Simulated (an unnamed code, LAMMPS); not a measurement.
# Which site? Cl in place of S in amorphous Cd8Zn24Te9S23 (64 atoms): runs compared

Aim: make Cl in place of S at several sites of amorphous Cd8Zn24Te9S23 (64 atoms), relax each, and compare their energies.

Computed with the unnamed code: Kohn-Sham DFT, LDA, PAW (set soft_1), plane waves.

### 1. The cell as built

The cell holds 64 atoms: 8 Cd, 24 Zn, 9 Te and 23 S. Cell: a = 11.623 Å, b = 11.623 Å, c = 11.623 Å, α = 90.0°, β = 90.0°, γ = 90.0°. 64 atoms (8 Cd, 24 Zn, 9 Te, 23 S) placed at random at 4.61 g/cm³, melted at 2500 K for 10 ps at fixed volume with the Stillinger-Weber II-VI potential (Zhou et al., Phys. Rev. B 88, 085309 (2013)). Quenched from 2500 K to 300 K at 100 K/ps and fixed volume, held 5 ps.

What the set-up can't give: The quench rate of 100 K/ps is many orders above laboratory rates, so the cell is likely richer in defects and strain than a real sample. The starting topology of bonds comes from the classical model, and needn't be the one that DFT or experiment would give. Sampling is at Γ alone, for a cell whose shortest periodic width is 12 Å. Spin–orbit coupling is left out, which matters for the levels of the heavy elements.

### 2. The reference run

The reference is a single point at the end of the relaxation.

Every defect cell starts from the geometry of this run and is relaxed in the fixed cell.

Its input, with most atom lines left out:

```yaml
crystal:
  lattice:
    - [11.6228, 0.0, 0.0]
    - [0.0, 11.6228, 0.0]
    - [0.0, 0.0, 11.6228]
  atoms:
    - { symbol: Cd, position: [0.19349, 0.07658, 0.97029] }
    - { symbol: Cd, position: [0.60378, 0.1213, 0.86818] }
    - { symbol: Cd, position: [0.71765, 0.29166, 0.15323] }
    - { symbol: Cd, position: [0.24987, 0.93117, 0.30935] }
    - { symbol: Cd, position: [0.35085, 0.21034, 0.39157] }
    - { symbol: Cd, position: [0.50362, 0.55116, 0.21252] }
    - { symbol: Cd, position: [0.78061, 0.34504, 0.44998] }
    [... atom lines 8 to 64 left out ...]
kpoints:
  mp_grid: { grid: [1, 1, 1] }
hamiltonian:
  xc: lda
  pseudopotentials: { kind: paw, paw: { folder: soft_1 }, xc_functional: pbe }
scf:
  occupations: { method: fermi_dirac, width: 0.05 }
output:
  forces: true
  stress: true
  populations: intrinsic
  dos:
    method: { smearing: { sigma: 0.15 } }
    de: 0.1
    projected: { site_lists: { Cd: [Cd], S: [S], Te: [Te], Zn: [Zn] } }
  eigenvalues: true
  write_density: true
  write_potential: true
  volumetric_format: npy
```

| Property | Result |
| --- | --- |
| free energy per atom | -3505.0785 eV/atom |
| r.m.s. force component | 0.00735 eV/Å |
| pressure | -1.75 GPa |

Filled and empty levels are parted by 1.38 eV (at Γ alone); a local or semilocal functional tends to put such gaps too low. In a disordered cell it changes from sample to sample, and tail or defect levels can set it.

### 3. The runs

Each row is one run, on 4 threads of AMD EPYC 9R14 (Zen 4), shared host. The free energy is the program's total, comparable only between runs with the same functional, potentials and atoms.

| run | atoms | outcome | ionic steps, all passes | free energy (eV) | time | host memory (GiB) |
| --- | --- | --- | --- | --- | --- | --- |
| Single point at the start | 64 | converged | - | -224315.902 | 15 s | 2.1 |
| Relaxation | 64 | converged | 27 | -224325.024 | 3.8 min | 2.2 |
| Single point at the relaxed geometry | 64 | converged | - | -224325.024 | 20 s | 2.2 |
| Cl on a site of S, site S60 | 64 | converged | 17 | -224500.361 | 4.4 min | 2.3 |
| Cl on a site of S, site S57 | 64 | converged | 15 | -224499.987 | 3.9 min | 2.3 |
| Cl on a site of S, site S43 | 64 | converged | 20 | -224499.726 | 5.2 min | 2.3 |
| Cl on a site of S, site S63 | 64 | converged | 12 | -224499.734 | 3 min | 2.3 |
| Cl on a site of S, site S62 | 64 | converged | 15 | -224499.924 | 3.8 min | 2.3 |

The surroundings of site S60, the cheapest one, after relaxation, nearest first, numbered as they follow in the input and with coordinates relative to it.

```
atom      x      y      z  distance (Å)  bonds
Cl60  -0.11  -0.13   0.08          0.18      3
Zn17  -1.98   1.21  -0.37          2.34      4
Zn11   0.55  -1.32  -2.08          2.52      4
Zn19  -0.46  -1.19   2.21          2.55      4
 S50   1.36   2.54   1.63          3.31      3
 S59   2.34  -2.14  -0.99          3.33      4
 S44  -1.01   2.31  -2.23          3.37      4
 S54   2.44   2.32  -0.19          3.37      4
 S43  -0.30  -3.31   1.46          3.63      4
 S51  -1.27  -2.65  -2.31          3.74      4
```

The column of bonds counts only the pairs Zn-S within 2.88 Å, Zn-Te within 3.12 Å, Zn-Cl within 2.98 Å, S-S within 2.37 Å, S-Cd within 3.08 Å, Te-Cd within 3.33 Å; other neighbours, such as metal atoms beside each other in a compound, aren't counted, and periodic images can show an atom twice.

### 4. The sites compared

All these cells hold the same atoms, so their energies can be compared with no chemical potential.

```
site  neighbours  mean distance (Å)  atoms within 6 Å  energy over the best site (eV)  before relaxation (eV)  gain on relaxing (eV)
 S60         Zn3               2.24                39                            0.00                    0.00                   1.11
 S57       ZnCd3               2.46                34                            0.37                    0.39                   1.12
 S62       Zn2Cd               2.34                34                            0.44                    0.35                   1.02
 S63         Zn3               2.23                34                            0.63                    0.61                   1.09
 S43       Zn3Cd               2.37                36                            0.63                    0.75                   1.22
```

Neighbours are those of the relaxed host within 2.83 Å (Zn-S), 2.37 Å (S-S), 3.02 Å (S-Cd); other pairs aren't counted.

### 5. What came out

The cheapest site is S60 (3 neighbours, Zn3); the dearest, S43 (4 neighbours, Zn3Cd), costs 0.63 eV more. By coordination the energies over the best site are 0.00 to 0.63 eV with 3 neighbours and 0.37 to 0.63 eV with 4 neighbours. Relaxation gains 1.0 to 1.2 eV and leaves the best site the same.

**Limits.** Defects are neutral and interact with their images. In a disordered cell the relaxation can also rearrange atoms far from the site. Only 5 of the 23 S sites were tried; unless symmetry makes the others alike to these, a cheaper one may exist. The change leaves an odd electron count, and these runs have no spin polarisation. The pressure of -1.7 GPa says that the cell would shrink at this level of theory.

The DFT runs together took 25 min of wall time.

[Logs are printed without paths, hosts, clocks, repeated set-up lines and the standing remarks that a program may print on its own settings, such as how far it seeks lower states.]

[Hosts, paths, dates, database ids (printed as entryN), source tags and the programs' standing remarks are cut or masked in the printed files.]
